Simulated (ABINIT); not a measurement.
# K2Se (Fm-3m): G0W0 with ABINIT, start to end, part 2 of 3

Wanted: ground state, empty states, screening and self-energy for K2Se (Fm-3m).

ABINIT 10.8.3; LDA and many-body steps on it, plane waves. Known limits of the many-body steps: not at the basis limit; no spin-orbit coupling; coarse k mesh.

So far. Step 2 (Ground state): The gap is indirect, with the least direct gap 0.14 eV higher.

## 3. Bands along the symmetry lines

Level of this step: DFT, LDA, plane waves, norm-conserving pseudopotentials (ABINIT).

Levels along a band path, at the cheap level, show where the edges lie and whether the meshes to come will hold them.

run.abi

```
acell 3*1.0 Angstrom
rprim 
  0.000000000000 3.838000000000 3.838000000000
  3.838000000000 0.000000000000 3.838000000000
  3.838000000000 3.838000000000 0.000000000000
ntypat 2
znucl 19 34
natom 3
typat 1 1 2
xred 
  0.250000000000 0.250000000000 0.250000000000
  0.750000000000 0.750000000000 0.750000000000
  0.000000000000 0.000000000000 0.000000000000
pp_dirpath "pseudos"
pseudos "K.upf, Se.upf"
ecut 48
iscf -2
irdden 1
kptopt 0
nkpt 50
kpt 
  0.00000000 0.00000000 0.00000000
  0.06250000 0.00000000 0.06250000
  0.12500000 0.00000000 0.12500000
  0.18750000 0.00000000 0.18750000
  0.25000000 0.00000000 0.25000000
  0.31250000 0.00000000 0.31250000
  0.37500000 0.00000000 0.37500000
  0.43750000 0.00000000 0.43750000
  0.50000000 0.00000000 0.50000000
  0.51562500 0.03125000 0.51562500
  0.53125000 0.06250000 0.53125000
  0.54687500 0.09375000 0.54687500
  0.56250000 0.12500000 0.56250000
  0.57812500 0.15625000 0.57812500
  0.59375000 0.18750000 0.59375000
  0.60937500 0.21875000 0.60937500
  0.62500000 0.25000000 0.62500000
  0.37500000 0.37500000 0.75000000
  0.32812500 0.32812500 0.65625000
  0.28125000 0.28125000 0.56250000
  0.23437500 0.23437500 0.46875000
  0.18750000 0.18750000 0.37500000
  0.14062500 0.14062500 0.28125000
  0.09375000 0.09375000 0.18750000
  0.04687500 0.04687500 0.09375000
  0.00000000 0.00000000 0.00000000
  0.06250000 0.06250000 0.06250000
  0.12500000 0.12500000 0.12500000
  0.18750000 0.18750000 0.18750000
  0.25000000 0.25000000 0.25000000
  0.31250000 0.31250000 0.31250000
  0.37500000 0.37500000 0.37500000
  0.43750000 0.43750000 0.43750000
  0.50000000 0.50000000 0.50000000
  0.50000000 0.46875000 0.53125000
  0.50000000 0.43750000 0.56250000
  0.50000000 0.40625000 0.59375000
  0.50000000 0.37500000 0.62500000
  0.50000000 0.34375000 0.65625000
  0.50000000 0.31250000 0.68750000
  0.50000000 0.28125000 0.71875000
  0.50000000 0.25000000 0.75000000
  0.50000000 0.21875000 0.71875000
  0.50000000 0.18750000 0.68750000
  0.50000000 0.15625000 0.65625000
  0.50000000 0.12500000 0.62500000
  0.50000000 0.09375000 0.59375000
  0.50000000 0.06250000 0.56250000
  0.50000000 0.03125000 0.53125000
  0.50000000 0.00000000 0.50000000
istwfk *1
nband 28
nbdbuf 2
tolwfr 1e-08
nstep 40
prtwf 0
prtvol 0
indata_prefix "in"
outdata_prefix "out"
tmpdata_prefix "tmp"
```

Command:

```sh
$ OMP_NUM_THREADS=1 mpirun -n 8 abinit run.abi > log
```

Numbers of over 12 decimals in the logs are rounded to 6 here.

Output:

```text
.Version 10.8.3 of ABINIT. v10.8.2 released Aug 2026.

 Symmetries : space group Fm -3 m (#225); Bravais cF (face-center cubic)
[... echo of the input left out ...]
== DATASET  1 ==================================================================
-   mpi_nproc: 8, omp_nthreads: 1 (-1 if OMP is not activated)

--- !DatasetInfo
iteration_state: {dtset: 1, }
dimensions: {natom: 3, nkpt: 50, mband: 28, nsppol: 1, nspinor: 1, nspden: 1, mpw: 12180, }
cutoff_energies: {ecut:  48.0, pawecutdg:  -1.0, }
electrons: {nelect:   4.20000000E+01, charge:   0.00000000E+00, occopt:   1.00000000E+00, tsmear:   1.00000000E-02, }

 Real(R)+Recip(G) space primitive vectors, cartesian coordinates (Bohr,Bohr^-1):
 R(1)=  0.0000000  7.2527689  7.2527689  G(1)= -0.0689392  0.0689392  0.0689392
 R(2)=  7.2527689  0.0000000  7.2527689  G(2)=  0.0689392 -0.0689392  0.0689392
 R(3)=  7.2527689  7.2527689  0.0000000  G(3)=  0.0689392  0.0689392 -0.0689392
 Unit cell volume ucvol=  7.6302982E+02 bohr^3
 Angles (23,13,12)=  6.00000000E+01  6.00000000E+01  6.00000000E+01 degrees

 getcut: wavevector=  0.0000  0.0000  0.0000  ngfft=  64  64  64
         ecut(hartree)=     48.000   => boxcut(ratio)=   2.00067

--- Pseudopotential description ------------------------------------------------
- K Generated using ONCVPSP code by D. R. Hamann
- 19.00000   9.00000  180309                  znucl, zion, pspdat
12 -1012 2 -1 2170                            pspcod,pspxc,lmax,lloc,mmax
     nproj     2     2     2
  pspatm : epsatm=    8.21740868
         --- l  ekb(1:nproj) -->
             0   10.940065    0.829722
             1    4.437415    0.568178
             2   -3.386874   -1.066382
 pspatm: atomic psp has been read  and splines computed

- Se Generated using ONCVPSP code by D. R. Hamann
- 34.00000  24.00000  180309                  znucl, zion, pspdat
12 -1012 2 -1 1198                            pspcod,pspxc,lmax,lloc,mmax
     nproj     2     2     2
  pspatm : epsatm=   25.89836092
         --- l  ekb(1:nproj) -->
[...]
pspatm: atomic psp has been read  and splines computed

--------------------------------------------------------------------------------

================================================================================
 prteigrs : about to open file out_EIG
 Non-SCF case, kpt    1 (  0.00000  0.00000  0.00000), residuals and eigenvalues=
  2.87E-09  2.23E-09  3.81E-09  9.80E-09  1.44E-09  3.86E-09  8.71E-09  1.93E-09
  8.25E-09  3.90E-09  5.81E-09  3.95E-09  2.84E-09  5.62E-09  2.73E-09  6.14E-09
  6.38E-09  2.30E-09  5.25E-09  4.36E-09  9.25E-09  4.73E-09  5.31E-09  7.90E-09
  5.42E-09  7.88E-09  1.12E-07  6.79E-09
 -7.4594E+00 -5.2557E+00 -5.2557E+00 -5.2557E+00 -1.6063E+00 -1.6063E+00
 -1.6063E+00 -1.6063E+00 -1.6063E+00 -1.0166E+00 -1.0144E+00 -4.2026E-01
 -4.2026E-01 -4.2026E-01 -4.1332E-01 -4.1332E-01 -4.1332E-01 -3.2229E-01
[...]
6.69E-09  9.98E-09  2.21E-07  8.68E-06
[...]
Non-SCF case, kpt    3 (  0.12500  0.00000  0.12500), residuals and eigenvalues=
[...]
Non-SCF case, kpt   49 (  0.50000  0.03125  0.53125), residuals and eigenvalues=
[...]
Non-SCF case, kpt   50 (  0.50000  0.00000  0.50000), residuals and eigenvalues=
[...]
-4.2203E-01 -4.2203E-01 -4.1224E-01 -4.1224E-01 -4.1135E-01 -3.1436E-01
  1.9386E-02  4.8975E-02  4.8975E-02  1.6608E-01  2.2316E-01  2.7701E-01
[...]
--- !ResultsGS
iteration_state: {dtset: 1, }
comment   : Summary of ground state results
lattice_vectors:
- [  0.0000000,   7.2527689,   7.2527689, ]
- [  7.2527689,   0.0000000,   7.2527689, ]
- [  7.2527689,   7.2527689,   0.0000000, ]
lattice_lengths: [  10.25696,   10.25696,   10.25696, ]
lattice_angles: [ 60.000,  60.000,  60.000, ] # degrees, (23, 13, 12)
lattice_volume:   7.6302982E+02
convergence: {deltae:  0.000E+00, res2:  0.000E+00, residm:  9.978E-09, diffor:  0.000E+00, }
etotal    :  -4.01443785E+02
entropy   :   0.00000000E+00
fermie    :   4.89749087E-02
cartesian_stress_tensor: null
pressure_GPa: null
xred      :
- [  2.5000E-01,   2.5000E-01,   2.5000E-01,  K]
- [  7.5000E-01,   7.5000E-01,   7.5000E-01,  K]
- [  0.0000E+00,   0.0000E+00,   0.0000E+00, Se]
cartesian_forces: null
force_length_stats: {min: null, max: null, mean: null, }

 Integrated electronic density in atomic spheres:
 ------------------------------------------------
 Atom  Sphere_radius  Integrated_density
[...]
================================================================================

 ----iterations are completed or convergence reached----

 Mean square residual over all n,k,spin=   53.934E-10; max=  99.779E-10
 reduced coordinates (array xred) for    3 atoms
[...]
0.750000000000      0.750000000000      0.750000000000
       0.000000000000      0.000000000000      0.000000000000

 cartesian coordinates (angstrom) at end:
[...]
length scales=  1.889726125908  1.889726125908  1.889726125908 bohr
              =  1.000000000000  1.000000000000  1.000000000000 angstroms
 prteigrs : about to open file out_EIG
 Eigenvalues (hartree) for nkpt=  50  k points:
 kpt#   1, nband= 28, wtk=  1.00000, kpt=  0.0000  0.0000  0.0000 (reduced coord)
[...]
kpt#   2, nband= 28, wtk=  1.00000, kpt=  0.0625  0.0000  0.0625 (reduced coord)
[...]
kpt#   3, nband= 28, wtk=  1.00000, kpt=  0.1250  0.0000  0.1250 (reduced coord)
[...]
kpt#  49, nband= 28, wtk=  1.00000, kpt=  0.5000  0.0313  0.5313 (reduced coord)
[...]
0.28073    0.30472    0.30704    0.30960
 kpt#  50, nband= 28, wtk=  1.00000, kpt=  0.5000  0.0000  0.5000 (reduced coord)
[...]
-1.60626   -1.01580   -1.01508   -0.42672   -0.42203   -0.42203   -0.41224   -0.41224
  -0.41135   -0.31436    0.01939    0.04897    0.04897    0.16608    0.22316    0.27701
   0.28149    0.30699    0.30699    0.30871

== END DATASET(S) ==============================================================
================================================================================

 -outvars: echo values of variables after computation  --------
            nband          28
             nkpt          50
          spgroup         225
 [... the other variables as echoed above ...]

 Calculation completed.
```

Elapsed: 77 s, on 8 MPI ranks of Arm Neoverse V1, shared host; peak memory 0.93 GiB.

This step gave:

| Property | Result |
| --- | --- |
| gap | 1.896 eV |
| k of the valence top | 0.5, 0, 0.5 |
| k of the conduction bottom | 0, 0, 0 |
| least direct gap | 2.037 eV |

The gap is 1.896 eV, as in the run before at this level.

The electronic bands at the labelled points (eV, zero at the top of the highest filled band):

```csv
point,band 18,band 19,band 20,band 21,band 22,band 23,band 24,band 25
Γ,-10.10,-0.14,-0.14,-0.14,1.90,5.16,5.16,7.16
halfway,-9.99,-0.61,-0.07,-0.07,3.28,4.61,5.58,5.84
X,-9.89,-0.80,0.00,0.00,3.19,4.74,6.21,6.33
halfway,-9.89,-0.75,-0.07,0.00,3.25,4.82,6.17,6.23
U,-9.89,-0.60,-0.24,0.00,3.44,4.94,5.93,6.21
jump to K,-9.89,-0.60,-0.24,0.00,3.44,4.94,5.93,6.21
halfway,-9.98,-0.55,-0.14,-0.07,3.39,4.97,5.18,6.27
Γ,-10.10,-0.14,-0.14,-0.14,1.90,5.16,5.16,7.16
halfway,-10.01,-0.52,-0.09,-0.09,3.00,5.21,5.21,6.00
L,-9.93,-0.70,-0.03,-0.03,4.27,4.51,5.37,5.37
halfway,-9.91,-0.57,-0.24,-0.02,3.83,4.84,5.55,5.69
W,-9.89,-0.42,-0.42,-0.02,3.43,5.34,5.34,6.14
halfway,-9.89,-0.70,-0.13,-0.01,3.30,4.90,5.92,6.41
X,-9.89,-0.80,0.00,0.00,3.19,4.74,6.21,6.33
```

The electronic bands as a text plot (rows in eV, shown from -8.0 to 6.3 only):

```
    6.0 |     +++++++++++++++++++           +          ++++++++++
    5.4 |++++++++++         +++++++++++++++++++++++++++++++++
    4.8 |  ++++++++++++++++++++++               +    +++    +++++
    4.2 |                                       ++++++
    3.6 |       +++      ++++++++            +++      +++++++
    3.0 |    +++   ++++++        ++         +                ++++
    2.4 |  ++                      ++    +++
    1.8 |++                          ++++
    1.2 |
    0.6 |
    0.0 |********************************************************
   -0.5 |  **************************    ************************
   -1.1 |
   -1.7 |
   -2.3 |
   -2.9 |
   -3.5 |
   -4.1 |
   -4.7 |
   -5.3 |
   -5.9 |
   -6.5 |
   -7.1 |
   -7.7 |
         Γ           X  U|K            Γ         L        W     X
```

## 4. Empty states on the mesh, 2×2×2 mesh, 73 bands

The sums over transitions need many empty states on a uniform mesh; this step solves for them.

run.abi

```
acell 3*1.0 Angstrom
rprim 
  0.000000000000 3.838000000000 3.838000000000
  3.838000000000 0.000000000000 3.838000000000
  3.838000000000 3.838000000000 0.000000000000
ntypat 2
znucl 19 34
natom 3
typat 1 1 2
xred 
  0.250000000000 0.250000000000 0.250000000000
  0.750000000000 0.750000000000 0.750000000000
  0.000000000000 0.000000000000 0.000000000000
pp_dirpath "pseudos"
pseudos "K.upf, Se.upf"
ecut 48
ngkpt 2 2 2
nshiftk 1
shiftk 0 0 0
kptopt 1
chksymbreak 0
iscf -2
irdden 1
istwfk *1
nband 73
nbdbuf 6
tolwfr 1e-09
nstep 60
prtvol 0
indata_prefix "in"
outdata_prefix "out"
tmpdata_prefix "tmp"
```

Output:

```text
.Version 10.8.3 of ABINIT. v10.8.2 released Aug 2026.

 Symmetries : space group Fm -3 m (#225); Bravais cF (face-center cubic)
[... echo of the input left out ...]
== DATASET  1 ==================================================================
-   mpi_nproc: 8, omp_nthreads: 1 (-1 if OMP is not activated)
-    --> not optimal distribution: autoparal keyword recommended in input file <--

--- !DatasetInfo
iteration_state: {dtset: 1, }
dimensions: {natom: 3, nkpt: 3, mband: 73, nsppol: 1, nspinor: 1, nspden: 1, mpw: 12150, }
cutoff_energies: {ecut:  48.0, pawecutdg:  -1.0, }
electrons: {nelect:   4.20000000E+01, charge:   0.00000000E+00, occopt:   1.00000000E+00, tsmear:   1.00000000E-02, }

 Real(R)+Recip(G) space primitive vectors, cartesian coordinates (Bohr,Bohr^-1):
 R(1)=  0.0000000  7.2527689  7.2527689  G(1)= -0.0689392  0.0689392  0.0689392
 R(2)=  7.2527689  0.0000000  7.2527689  G(2)=  0.0689392 -0.0689392  0.0689392
 R(3)=  7.2527689  7.2527689  0.0000000  G(3)=  0.0689392  0.0689392 -0.0689392
 Unit cell volume ucvol=  7.6302982E+02 bohr^3
 Angles (23,13,12)=  6.00000000E+01  6.00000000E+01  6.00000000E+01 degrees

 getcut: wavevector=  0.0000  0.0000  0.0000  ngfft=  64  64  64
         ecut(hartree)=     48.000   => boxcut(ratio)=   2.00067

--- Pseudopotential description ------------------------------------------------
- K Generated using ONCVPSP code by D. R. Hamann
- 19.00000   9.00000  180309                  znucl, zion, pspdat
12 -1012 2 -1 2170                            pspcod,pspxc,lmax,lloc,mmax
     nproj     2     2     2
  pspatm : epsatm=    8.21740868
         --- l  ekb(1:nproj) -->
             0   10.940065    0.829722
             1    4.437415    0.568178
             2   -3.386874   -1.066382
 pspatm: atomic psp has been read  and splines computed

- Se Generated using ONCVPSP code by D. R. Hamann
- 34.00000  24.00000  180309                  znucl, zion, pspdat
12 -1012 2 -1 1198                            pspcod,pspxc,lmax,lloc,mmax
     nproj     2     2     2
  pspatm : epsatm=   25.89836092
         --- l  ekb(1:nproj) -->
[...]
pspatm: atomic psp has been read  and splines computed

--------------------------------------------------------------------------------

================================================================================
 prteigrs : about to open file out_EIG
 Non-SCF case, kpt    1 (  0.00000  0.00000  0.00000), residuals and eigenvalues=
  3.86E-10  2.35E-10  2.01E-10  3.19E-10  4.02E-10  4.96E-10  3.75E-10  2.42E-10
  4.96E-10  2.83E-10  2.80E-10  1.93E-10  5.99E-10  8.93E-10  1.69E-10  2.02E-10
  4.57E-10  3.81E-10  2.94E-10  6.91E-10  3.55E-10  3.99E-10  3.45E-10  8.99E-10
[...]
9.41E-06
 -7.4594E+00 -5.2557E+00 -5.2557E+00 -5.2557E+00 -1.6063E+00 -1.6063E+00
 -1.6063E+00 -1.6063E+00 -1.6063E+00 -1.0166E+00 -1.0144E+00 -4.2026E-01
 -4.2026E-01 -4.2026E-01 -4.1332E-01 -4.1332E-01 -4.1332E-01 -3.2229E-01
[...]
9.4235E-01  9.4235E-01  9.5489E-01  9.5489E-01  9.5489E-01  9.7650E-01
  9.7926E-01  9.7926E-01  9.7926E-01  1.0121E+00  1.0909E+00  1.0909E+00
  1.0909E+00
 prteigrs : prtvol=0 or 1, do not print more k-points.

--- !ResultsGS
iteration_state: {dtset: 1, }
comment   : Summary of ground state results
lattice_vectors:
- [  0.0000000,   7.2527689,   7.2527689, ]
- [  7.2527689,   0.0000000,   7.2527689, ]
- [  7.2527689,   7.2527689,   0.0000000, ]
lattice_lengths: [  10.25696,   10.25696,   10.25696, ]
lattice_angles: [ 60.000,  60.000,  60.000, ] # degrees, (23, 13, 12)
lattice_volume:   7.6302982E+02
convergence: {deltae:  0.000E+00, res2:  0.000E+00, residm:  9.766E-10, diffor:  0.000E+00, }
etotal    :  -4.01443785E+02
entropy   :   0.00000000E+00
fermie    :   4.89749087E-02
cartesian_stress_tensor: null
pressure_GPa: null
xred      :
- [  2.5000E-01,   2.5000E-01,   2.5000E-01,  K]
- [  7.5000E-01,   7.5000E-01,   7.5000E-01,  K]
- [  0.0000E+00,   0.0000E+00,   0.0000E+00, Se]
cartesian_forces: null
force_length_stats: {min: null, max: null, mean: null, }

 Integrated electronic density in atomic spheres:
 ------------------------------------------------
 Atom  Sphere_radius  Integrated_density
[...]
================================================================================

 ----iterations are completed or convergence reached----

 Mean square residual over all n,k,spin=   45.015E-11; max=  97.662E-11
 reduced coordinates (array xred) for    3 atoms
[...]
0.750000000000      0.750000000000      0.750000000000
       0.000000000000      0.000000000000      0.000000000000

 cartesian coordinates (angstrom) at end:
    1      1.919000     1.919000     1.919000
    2      5.757000     5.757000     5.757000
    3      0.000000     0.000000     0.000000
 length scales=  1.889726125908  1.889726125908  1.889726125908 bohr
              =  1.000000000000  1.000000000000  1.000000000000 angstroms
 prteigrs : about to open file out_EIG
 Eigenvalues (hartree) for nkpt=   3  k points:
 kpt#   1, nband= 73, wtk=  0.12500, kpt=  0.0000  0.0000  0.0000 (reduced coord)
[...]
0.94180    0.94180    0.94180    0.94235    0.94235    0.94235    0.95489    0.95489
   0.95489    0.97650    0.97926    0.97926    0.97926    1.01211    1.09090    1.09091
   1.09092
 prteigrs : prtvol=0 or 1, do not print more k-points.

== END DATASET(S) ==============================================================
================================================================================

 -outvars: echo values of variables after computation  --------
            nband          73
             nkpt           3
          spgroup         225
 [... the other variables as echoed above ...]

 Calculation completed.
```

Elapsed: 26 s, on 8 MPI ranks; peak memory 0.68 GiB; 3.4 min of CPU time.

Numbers from this step:

| Quantity | Value |
| --- | --- |
| gap | 1.896 eV |
| k of the valence top | 0.5, 0.5, 0 |
| k of the conduction bottom | 0, 0, 0 |
| least direct gap | 2.037 eV |
| k points computed | 3 |
| lowest point of the top converged band, above the valence top | 25.31 eV |

On this mesh the gap is 1.896 eV.

## 5. Screening, 2×2×2 mesh, 67 bands, screening to 87.1 eV

The RPA dielectric matrix is built and inverted for each q.

This step: RPA screening on LDA, plane waves, norm-conserving pseudopotentials.

run.abi, as its differences from that of step 4:

```diff
@@ -21,10 +21,11 @@
 chksymbreak 0
-iscf -2
-irdden 1
 istwfk *1
-nband 73
-nbdbuf 6
-tolwfr 1e-09
-nstep 60
-prtvol 0
+occopt 1
+irdwfk 1
+optdriver 3
+nband 67
+ecuteps 3.2
+inclvkb 2
+awtr 1
+symchi 1
 indata_prefix "in"
```

Output:

```text
.Version 10.8.3 of ABINIT. v10.8.2 released Aug 2026.

 Symmetries : space group Fm -3 m (#225); Bravais cF (face-center cubic)
[... echo of the input left out ...]
== DATASET  1 ==================================================================
-   mpi_nproc: 8, omp_nthreads: 1 (-1 if OMP is not activated)

--- !DatasetInfo
iteration_state: {dtset: 1, }
dimensions: {natom: 3, nkpt: 3, mband: 67, nsppol: 1, nspinor: 1, nspden: 1, mpw: 12150, }
cutoff_energies: {ecut:  48.0, pawecutdg:  -1.0, }
electrons: {nelect:   4.20000000E+01, charge:   0.00000000E+00, occopt:   1.00000000E+00, tsmear:   1.00000000E-02, }

 SCREENING: Calculation of the susceptibility and dielectric matrices

 Based on a program developped by R.W. Godby, V. Olevano, G. Onida, and L. Reining.
 Incorporated in ABINIT by V. Olevano, G.-M. Rignanese, and M. Torrent.
.Using double precision arithmetic ; gwpc =  8

[... cell and pseudopotentials left out ...]
--------------------------------------------------------------------------------

 ==== K-mesh for the wavefunctions ====
 Number of points in the irreducible wedge :     3
[... list of points left out ...]
 Together with 48 symmetry operations and time-reversal symmetry
 yields     8 points in the full Brillouin Zone.

 ==== Q-mesh for the screening function ====
 Number of points in the irreducible wedge :     3
[... list of points left out ...]
 Together with 48 symmetry operations and time-reversal symmetry
 yields     8 points in the full Brillouin Zone.

 setmesh: FFT mesh size selected  =    40x   40x   40
          total number of points  =        64000

 vcoul_init : cutoff-mode = AUXILIARY_FUNCTION
 q-points for optical limit:   1
     1)      0.000010    0.000020    0.000030

- screening: taking advantage of time-reversal symmetry
- Maximum band index for partially occupied states nbvw = 21
- Remaining bands to be divided among processors   nbcw = 46
- Number of bands treated by each node ~5

 Number of electrons calculated from density =   42.0000; Expected =   42.0000
 average of density, n =  0.055044
 r_s =    1.6308
 omega_plasma =   22.6313 [eV]

 calculating chi0 at frequencies [eV] :
  1    0.000000E+00    0.000000E+00
  2    0.000000E+00    2.263130E+01

--------------------------------------------------------------------------------
  q-point number  1        q = ( 0.000000, 0.000000, 0.000000) [r.l.u.]
--------------------------------------------------------------------------------
[... chi0 elements left out ...]
 For q-point:  0.000010 0.000020 0.000030
  dielectric constant =   4.5252
  dielectric constant without local fields =   5.5563

  Average fulfillment of the sum rule on Im[epsilon] for q-point    1 :     31.77  [%]
[... wings left out ...]
  q-point number  2        q = ( 0.500000, 0.000000, 0.000000) [r.l.u.]
--------------------------------------------------------------------------------
[... chi0 elements left out ...]
  Average fulfillment of the sum rule on Im[epsilon] for q-point    2 :     37.23  [%]

 [... 1 further q-points ...]
```

Run time: 7.3 s. Hardware: 8 MPI ranks; peak memory 1.7 GiB; 58 s of CPU time.

Numbers from this step:

```yaml
eps_infinity_with_local_fields_on_this_mesh_along_the_program_s_q_direction: 4.525
the_same_without_local_fields: 5.556
plasma_frequency: 22.63 eV
plane_waves_in_the_screening_matrix: 181
```

Local fields lower ε∞ by 19 %. On a Γ-centred mesh this coarse the value itself is usually too large, while a short band sum pulls it down.

(Part 2 of 3 ends here.)

[Paths, hosts, dates, memory and timing lines, banners, echoed tables and standing remarks are left out of the program output.]

[Logs are printed without paths, hosts, clocks, repeated set-up lines and the standing remarks that a program may print on its own settings, such as how far it seeks lower states.]

[Runs of the session that timed out or met a known fault of the program may be left out.]

[Hosts, paths, dates, database ids (printed as entryN), source tags and the programs' standing remarks are cut or masked in the printed files.]

[G0W0 gaps are taken among the corrected bands and points alone; a level outside them can change the order at an edge.]

[Where the unnamed code stands beside ABINIT at settings called matched, ABINIT's density can come from a denser mesh and the files from another edition; pairs whose starting gaps differed by over 0.03 eV were left out, so agreement reads better than it is.]
